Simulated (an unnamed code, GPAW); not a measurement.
**Accuracy in the optics of TePdS (model structure)**

Aim: to see which settings the spectrum of TePdS (model structure) depends on. The cell was made here by substitution or stacking, whether or not such a phase is known. The cell is first relaxed with the unnamed code.

Method: DFT, RPBE, plane-wave PAW (GPAW data sets), scalar-relativistic, RPA, optical limit, in GPAW 26.7.0.

### Step 1. Starting point

The cell holds 3 atoms: 1 Te, 1 Pd and 1 S. Its edges and angles: a = 3.794 Å, b = 3.794 Å, c = 28.949 Å, α = 90.0°, β = 90.0°, γ = 120.0°. All Se replaced by S in a single layer of TePdSe. Vacuum lies along c. The height across the vacuum is the one that the program set for its solve, not the one typed.

### Step 2. Relaxation

Spectra hang on bond lengths, so the cell is first brought to its minimum.

This step: DFT, RPBE, plane-wave PAW, default files, scalar-relativistic, relaxation (unnamed code).

File input.yaml:

```yaml
crystal:
  lattice:
    - [3.7938896042, 0.0, 0.0]
    - [-1.8969448021, 3.2856047764, 0.0]
    - [0.0, 0.0, 18.66527267]
  atoms:
    - { symbol: Te, position: [0.6666666667, 0.3333333333, 0.56896872] }
    - { symbol: Pd, position: [0.0, 0.0, 0.49652134] }
    - { symbol: S, position: [0.3333333333, 0.6666666667, 0.43103128] }
  periodic: [true, true, false]
kpoints:
  mp_grid: { grid: [7, 7, 1] }
scf:
  occupations: { method: fermi_dirac, width: 0.05 }
hamiltonian:
  xc: rpbe
output:
  forces: true
  stress: true
relax:
  f_tol: 0.02
  max_steps: 50
  cell: {}
```

The run is started by

```console
> dft run input.yaml --threads 1 --pin off --max-ram 4096MiB --backend cpu --events-out ev --progress --plain --runs-dir out
```

Numbers of over 12 decimals in the logs are rounded to 6 here.

What it wrote:

```text
[...]
F+E_penalty+E_count = -14875.44093706 eV   max|allowed force component| = 3.117e-3 eV/Å   (the final SCF, on the basis selected at the relaxed cell)
  cell:  # Å, volume = 369.4550 Å³
    - [3.838810, 0.0, 0]
    - [-1.919405, 3.324507, 0]
    - [0, 0, 28.949280]
  atoms:
    - { symbol: Te, position: [0.666667, 0.333333, 0.368430] }
    - { symbol: Pd, position: [-1.8436289576494773e-18, -5.267511307569934e-19, 0.318521] }
    - { symbol: S, position: [0.333333, 0.666667, 0.277943] }
[key lines of the parts left out:]
SCF converged after 9 iterations
Free energy (F): -14875.440937 eV
Fermi energy:    -5.128917 eV
P = ½ c Tr σ = 0.0357 N/m
```

Wall time 35 s (1 thread of Arm Neoverse V2, shared host); peak memory 0.49 GiB.

With the open boundary the program solves in a cell lengthened to 28.9 Å along the normal; volumes below are of that cell.

The steps of the relaxation:

```tsv
step	energy less that of the first step (eV)	largest force component (eV/Å)	volume (Å³)
1	0.0000	1.0530	360.86
2	-0.0286	0.6934	368.65
3	-0.0667	0.1739	369.35
4	-0.0679	0.0164	369.00
5	-0.0680	0.0032	369.46
6*	-0.0683	0.0031	369.46
```

Relaxation steps marked * repeat the geometry before them on a plane-wave basis chosen anew for their cell, so energy and pressure can jump there.

Forces are held to the 6 operations that the run works with; a distortion that breaks them can't arise in this run.

```tsv
cell as run	before	after	change
a (Å)	3.794	3.839	+1.2 %
b (Å)	3.794	3.839	+1.2 %
```

The atoms that moved most (Å, along periodic axes as changes of fractional coordinates times the final cell, across vacuum about the mean position):

```tsv
atom	dx	dy	dz	length
Pd2	0.000	0.000	-0.047	0.047
Te1	0.000	0.000	0.046	0.046
```

Final coordinates:

```xyz
3
Lattice="3.8388 0.0000 0.0000 -1.9194 3.3245 0.0000 0.0000 0.0000 28.9493" Properties=species:S:1:pos:R:3
Te    1.9194    1.1082   10.6658
Pd    0.0000    0.0000    9.2209
S     0.0000    2.2163    8.0463
```

The relaxation ends with a largest force component of 0.0031 eV/Å.

### Step 3. Ground state

The self-consistent density comes first; it also tells whether there is a gap, which decides the occupations and the need for a Drude term.

This step: DFT, RPBE, plane-wave PAW (GPAW data sets), scalar-relativistic, ground state (GPAW 26.7.0).

The cell differs from the one that the last finished run ended in (c 28.949 → 18.665 Å).

File gs.py:

```python
from ase import Atoms
from ase.dft.bandgap import bandgap
from gpaw import GPAW, PW, FermiDirac

atoms = Atoms(['Te', 'Pd', 'S'],
              cell=[[3.838809520102, -0.000000000029, 0.000000000000],
                    [-1.919404760026, 3.324506564712, 0.000000000000],
                    [0.000000000000, 0.000000000000, 18.665272670000]],
              scaled_positions=[[0.666666666667, 0.333333333333, 0.570171328800],
                                [1.000000000000, 1.000000000000, 0.492763063400],
                                [0.333333333333, 0.666666666667, 0.429828671200]],
              pbc=[True, True, False])
atoms.calc = GPAW(mode=PW(400), xc='RPBE', kpts={'size': (7, 7, 1), 'gamma': True},
                  occupations=FermiDirac(0.05), maxiter=150, txt='gs.txt')
print('energy (eV)', atoms.get_potential_energy())
print('Fermi level (eV)', atoms.calc.get_fermi_level())
print('valence electrons', atoms.calc.get_number_of_electrons())
print('gap (eV)', bandgap(atoms.calc, output=None)[0])
print('direct gap (eV)', bandgap(atoms.calc, direct=True, output=None)[0])
atoms.calc.write('gs.gpw')
```

The run is started by

```console
> OMP_NUM_THREADS=1 python gs.py
```

What it wrote:

```text
__  _  _
 | _ |_)|_||  |
 |__||  | ||/\| - 26.7.0

Versions:
  Python: 3.12.14
  ASE:    3.29.0
  Numpy:  2.5.5
  Scipy:  1.18.1
  Libxc:  7.0.0

Input parameters:
  mode=PW(ecut=400.0),
  kpts=MonkhorstPack(size=(7, 7, 1), gamma=True),
  maxiter=150,
  occupations=Occupations(name='fermi-dirac', width=0.05, fixmagmom=False),
  xc=XC(name='RPBE')

Diagonalizing LCAO Hamiltonian
Converting LCAO to pw mode

[...]
|         18 |         3.266 |     0.000 |
|         19 |         3.708 |     0.000 |

Gap: 0.561 eV
Transition (v -> c):
  (s=0, k=0, n=13, [0.00, 0.00, 0.00]) -> (s=0, k=6, n=14, [0.43, 0.29, 0.00])
Direct/indirect transitions are different
Direct gap: 1.001 eV
Transition at: (s=0, k=2, n=13, [0.29, -0.14, 0.00])
vacuum-level: 3.322  # V

--- standard output ---
energy (eV) -10.359399
Fermi level (eV) -1.792389
valence electrons 28.0
gap (eV) 0.561318
direct gap (eV) 1.001183
[key lines of the parts left out:]
Converged in 18 steps
Free energy:     -10.359699
dipole moment: (-4.255336, -10.775906, 0.143852)  # |e|*Ang
```

Read-outs, printed or worked out from the files:

```
energy                 : -10.36 eV
Fermi energy           : -1.792 eV
gap on the k-mesh      : 0.5613 eV
direct gap on the mesh : 1.001 eV
electrons              : 28
```

There is a gap, 0.56 eV on this mesh (points off the mesh can give less), so no carriers' term is needed.

### Step 4. Bands for the response

The response needs many more empty bands than the density does.

This step: DFT, RPBE, plane-wave PAW (GPAW data sets), scalar-relativistic, bands at fixed density (GPAW 26.7.0).

File nscf.py:

```python
from ase.dft.bandgap import bandgap
from gpaw import GPAW, FermiDirac

calc = GPAW('gs.gpw').fixed_density(kpts={'size': (24, 24, 1), 'gamma': True}, nbands=59, convergence={'bands': 53},
                                    occupations=FermiDirac(0.001), txt='nscf.txt')
print('gap (eV)', bandgap(calc, output=None)[0])
print('direct gap (eV)', bandgap(calc, direct=True, output=None)[0])
print('top band over the Fermi level (eV)', min(calc.get_eigenvalues(kpt=k)[52] for k in range(len(calc.get_ibz_k_points()))) - calc.get_fermi_level())
calc.write('full.gpw', mode='all')
```

The run is started by

```console
> OMP_NUM_THREADS=1 python nscf.py
```

What it wrote:

```text
Diagonalizing LCAO Hamiltonian
Converting LCAO to pw mode
convergence criteria:
- Maximum integral of absolute [eigenst]ate change: 4e-08 eV^2 / valence electron
maximum number of iterations: 150

SCF iterations
|iter     |      energy | eigst |  dens |
|iter:   1||             | +3.43 |       |
|iter:   2||             | +2.12 |       |
|iter:   3||             | +1.24 |       |
[...]
|iter:  21||             | -7.20 |       |
|iter:  22||             | -7.32 |       |
|iter:  23||             | -7.43c|       |
SCF steps: 23
  __  _  _
 | _ |_)|_||  |
 |__||  | ||/\| - 26.7.0

Versions:
  Python: 3.12.14
  ASE:    3.29.0
  Numpy:  2.5.5
  Scipy:  1.18.1
  Libxc:  7.0.0

Input parameters:
  mode=PW(ecut=400.0),
  convergence={'bands': 53},
  gpts=array([18, 18, 90]),
  kpts=MonkhorstPack(size=(24, 24, 1), gamma=True),
  maxiter=150,
  nbands=59,
  occupations=Occupations(name='fermi-dirac', width=0.001, fixmagmom=False),
  parallel={},
  xc=XC(name='RPBE')

--- standard output ---
gap (eV) 0.508478
direct gap (eV) 0.776313
top band over the Fermi level (eV) 17.678161
```

Numbers from this step:

| Property | Result |
| --- | --- |
| gap on the k-mesh | 0.5085 eV |
| direct gap on the mesh | 0.7763 eV |

### Step 5. Dielectric function, RPA

Transitions between filled and empty bands, summed over the zone, give the optical response, so mesh, band count and broadening shape it.

The induced potential is part of this response.

This step: DFT, RPBE, plane-wave PAW (GPAW data sets), scalar-relativistic, RPA, optical limit (GPAW 26.7.0).

File df.py:

```python
from gpaw.response.df import DielectricFunction

df = DielectricFunction('full.gpw', frequencies={'type': 'nonlinear', 'domega0': 0.03, 'omega2': 8},
                        ecut=80,
                        eta=0.05,
                        nbands=53,
                        truncation='2D',
                        txt='df.txt')
for direction in ['x', 'z']:
    df.get_polarizability(xc='RPA', direction=direction, filename=f'df_{direction}.csv')
```

The run is started by

```console
> OMP_NUM_THREADS=1 python df.py
```

What it wrote:

```text
Using integrator: PointIntegrator
NonLinearFrequencyDescriptor(from 0.000 to 70.275 eV, 506 points)
Nonperiodic BCs:  [False False  True]
Using integrator: PointIntegrator
NonLinearFrequencyDescriptor(from 0.000 to 70.275 eV, 506 points)
Nonperiodic BCs:  [False False  True]

Calculating chi0 body with:
    Ground state adapter containing:
    Number of spins: 1
    Number of kpoints: 576
    Number of irreducible kpoints: 61
    Number of completely occupied states: 14
    Number of partially occupied states: 14

    Linear response parametrization:
    q_c: [0.0, 0.0, 0.0]
[...]
Calculating chi0 optical extensions with:
    Ground state adapter containing:
    Number of spins: 1
    Number of kpoints: 576
    Number of irreducible kpoints: 61
    Number of completely occupied states: 14
    Number of partially occupied states: 14

    Linear response parametrization:
    Number of frequency points: 506
    Planewave cutoff: 80.0
    Number of bands: 53
    Number of planewaves: 381
    Broadening (eta): 0.05
Integrating chi0 head and wings.

Symmetries of q_c:
    Direct symmetries (Uq -> q): 6
    Indirect symmetries (TUq -> q): 6
In total 12 allowed symmetries.

61 groups of equivalent kpoints. 89.409722% reduction.

Integral kind: spectral function wings
```

This step gave:

* static polarisability along x: 12.52 Å

The absorbance of the free sheet, E ∥ x has structure finer than the step of the table below, so its rows give means over 0.5 eV, whole bins alone (the curve runs from 0 to 15.0 eV). Peaks (eV: height): 1.25: 11.1, 2.59: 11.5, 4.07: 6.24, 6.44: 10.6, 7.15: 11.2, 9.48: 7.83, 10.74: 9.13.

Sum at mesh points, not converged in k; values under the direct gap are tails of Lorentzian lines. The absorbance of the free sheet, E ∥ x by photon energy; means over each step:

```tsv
photon energy (eV)	absorbance of the free sheet, E ∥ x (%)
0.5	0.603
1.0	8.39
1.5	10.2
2.0	8.66
2.5	10.6
3.0	8.54
3.5	5.66
4.0	5.40
4.5	4.50
5.0	4.07
5.5	4.77
6.0	6.06
6.5	8.74
7.0	9.06
7.5	9.05
8.0	6.38
8.5	5.22
9.0	5.99
9.5	6.67
10.0	6.01
10.5	7.78
11.0	8.05
11.5	6.53
12.0	6.48
12.5	5.69
13.0	5.59
13.5	5.01
14.0	4.94
14.5	5.03
```

### Step 6. Tetrahedron sum

Another way to do the sum over the zone.

df.py: that of step 5 with these lines changed.

```diff
@@ -7,4 +7,5 @@
                         truncation='2D',
+                        integrationmode='tetrahedron integration',
                         txt='df.txt')
-for direction in ['x', 'z']:
+for direction in ['x']:
     df.get_polarizability(xc='RPA', direction=direction, filename=f'df_{direction}.csv')
```

The run is started by

```console
> OMP_NUM_THREADS=1 python df.py
```

What it wrote:

```text
Using integrator: TetrahedronIntegrator
NonLinearFrequencyDescriptor(from 0.000 to 70.275 eV, 506 points)
Nonperiodic BCs:  [False False  True]
Using integrator: TetrahedronIntegrator
NonLinearFrequencyDescriptor(from 0.000 to 70.275 eV, 506 points)
Nonperiodic BCs:  [False False  True]

Calculating chi0 body with:
    Ground state adapter containing:
    Number of spins: 1
    Number of kpoints: 576
    Number of irreducible kpoints: 61
    Number of completely occupied states: 14
    Number of partially occupied states: 14

    Linear response parametrization:
[...]
61 groups of equivalent kpoints. 89.409722% reduction.

Calculating chi0 optical extensions with:
    Ground state adapter containing:
    Number of spins: 1
    Number of kpoints: 576
    Number of irreducible kpoints: 61
    Number of completely occupied states: 14
    Number of partially occupied states: 14

    Linear response parametrization:
    Number of frequency points: 506
    Planewave cutoff: 80.0
    Number of bands: 53
    Number of planewaves: 381
    Broadening (eta): 0.05
Integrating chi0 head and wings.

Symmetries of q_c:
    Direct symmetries (Uq -> q): 6
    Indirect symmetries (TUq -> q): 6
In total 12 allowed symmetries.

61 groups of equivalent kpoints. 89.409722% reduction.
```

Numbers from this step:

| Item | Value |
| --- | --- |
| static polarisability along x | 12.29 Å |

The tetrahedron sum gives smoother curves; where it departs from the point sum, at least one of the two isn't converged on this mesh.

The absorbance of the free sheet has structure finer than the step of the table below, so its rows give means over 0.5 eV, whole bins alone (the curve runs from 0 to 15.0 eV). Peaks (eV: height): base run 1.25: 11.1, 2.59: 11.5, 4.07: 6.24, 6.44: 10.6, 7.15: 11.2, 9.48: 7.83, 10.74: 9.13; tetrahedron sum 1.45: 11.3, 2.66: 11.5, 4.56: 5.77, 6.44: 10.0, 7.10: 10.4, 9.48: 7.18, 10.81: 8.96.

The runs together. Absorbance of the free sheet against photon energy; means over each step:

```tsv
photon energy (eV)	base run (%)	tetrahedron sum (%)
0.5	0.603	0.432
1.0	8.39	8.27
1.5	10.2	10.5
2.0	8.66	8.87
2.5	10.6	10.5
3.0	8.54	8.80
3.5	5.66	5.61
4.0	5.40	5.21
4.5	4.50	4.57
5.0	4.07	4.09
5.5	4.77	4.76
6.0	6.06	5.89
6.5	8.74	8.75
7.0	9.06	8.90
7.5	9.05	8.97
8.0	6.38	6.41
8.5	5.22	5.26
9.0	5.99	6.04
9.5	6.67	6.64
10.0	6.01	5.98
10.5	7.78	7.72
11.0	8.05	8.00
11.5	6.53	6.43
12.0	6.48	6.53
12.5	5.69	5.72
13.0	5.59	5.63
13.5	5.01	4.88
14.0	4.94	4.87
14.5	5.03	5.12
```

The static polarisability goes from 12.5 to 12.3 Å.

### Step 7. Scissors of 0.5 eV

The gap is opened by hand; the transitions move up and the static response falls.

df.py: that of step 6 with these lines changed.

```diff
@@ -7,3 +7,3 @@
                         truncation='2D',
-                        integrationmode='tetrahedron integration',
+                        eshift=0.5,
                         txt='df.txt')
```

The run is started by

```console
> OMP_NUM_THREADS=1 python df.py
```

What it wrote:

```text
Using integrator: PointIntegrator
NonLinearFrequencyDescriptor(from 0.000 to 70.275 eV, 506 points)
Nonperiodic BCs:  [False False  True]
Using integrator: PointIntegrator
NonLinearFrequencyDescriptor(from 0.000 to 70.275 eV, 506 points)
Nonperiodic BCs:  [False False  True]

Calculating chi0 body with:
    Ground state adapter containing:
    Number of spins: 1
    Number of kpoints: 576
    Number of irreducible kpoints: 61
    Number of completely occupied states: 14
    Number of partially occupied states: 14

    Linear response parametrization:
    q_c: [0.0, 0.0, 0.0]
[...]
Calculating chi0 optical extensions with:
    Ground state adapter containing:
    Number of spins: 1
    Number of kpoints: 576
    Number of irreducible kpoints: 61
    Number of completely occupied states: 14
    Number of partially occupied states: 14

    Linear response parametrization:
    Number of frequency points: 506
    Planewave cutoff: 80.0
    Number of bands: 53
    Number of planewaves: 381
    Broadening (eta): 0.05
Integrating chi0 head and wings.

Symmetries of q_c:
    Direct symmetries (Uq -> q): 6
    Indirect symmetries (TUq -> q): 6
In total 12 allowed symmetries.

61 groups of equivalent kpoints. 89.409722% reduction.

Integral kind: spectral function wings
```

Read-outs, printed or worked out from the files:

| Quantity | Value |
| --- | --- |
| static polarisability along x | 9.463 Å |

(Continued in part 2 of 2.)

[Machine, clock and banner lines and Python warnings are left out of the logs.]

[Logs are printed without paths, hosts, clocks, repeated set-up lines and the standing remarks that a program may print on its own settings, such as how far it seeks lower states.]

[Hosts, paths, dates, database ids (printed as entryN), source tags and the programs' standing remarks are cut or masked in the printed files.]
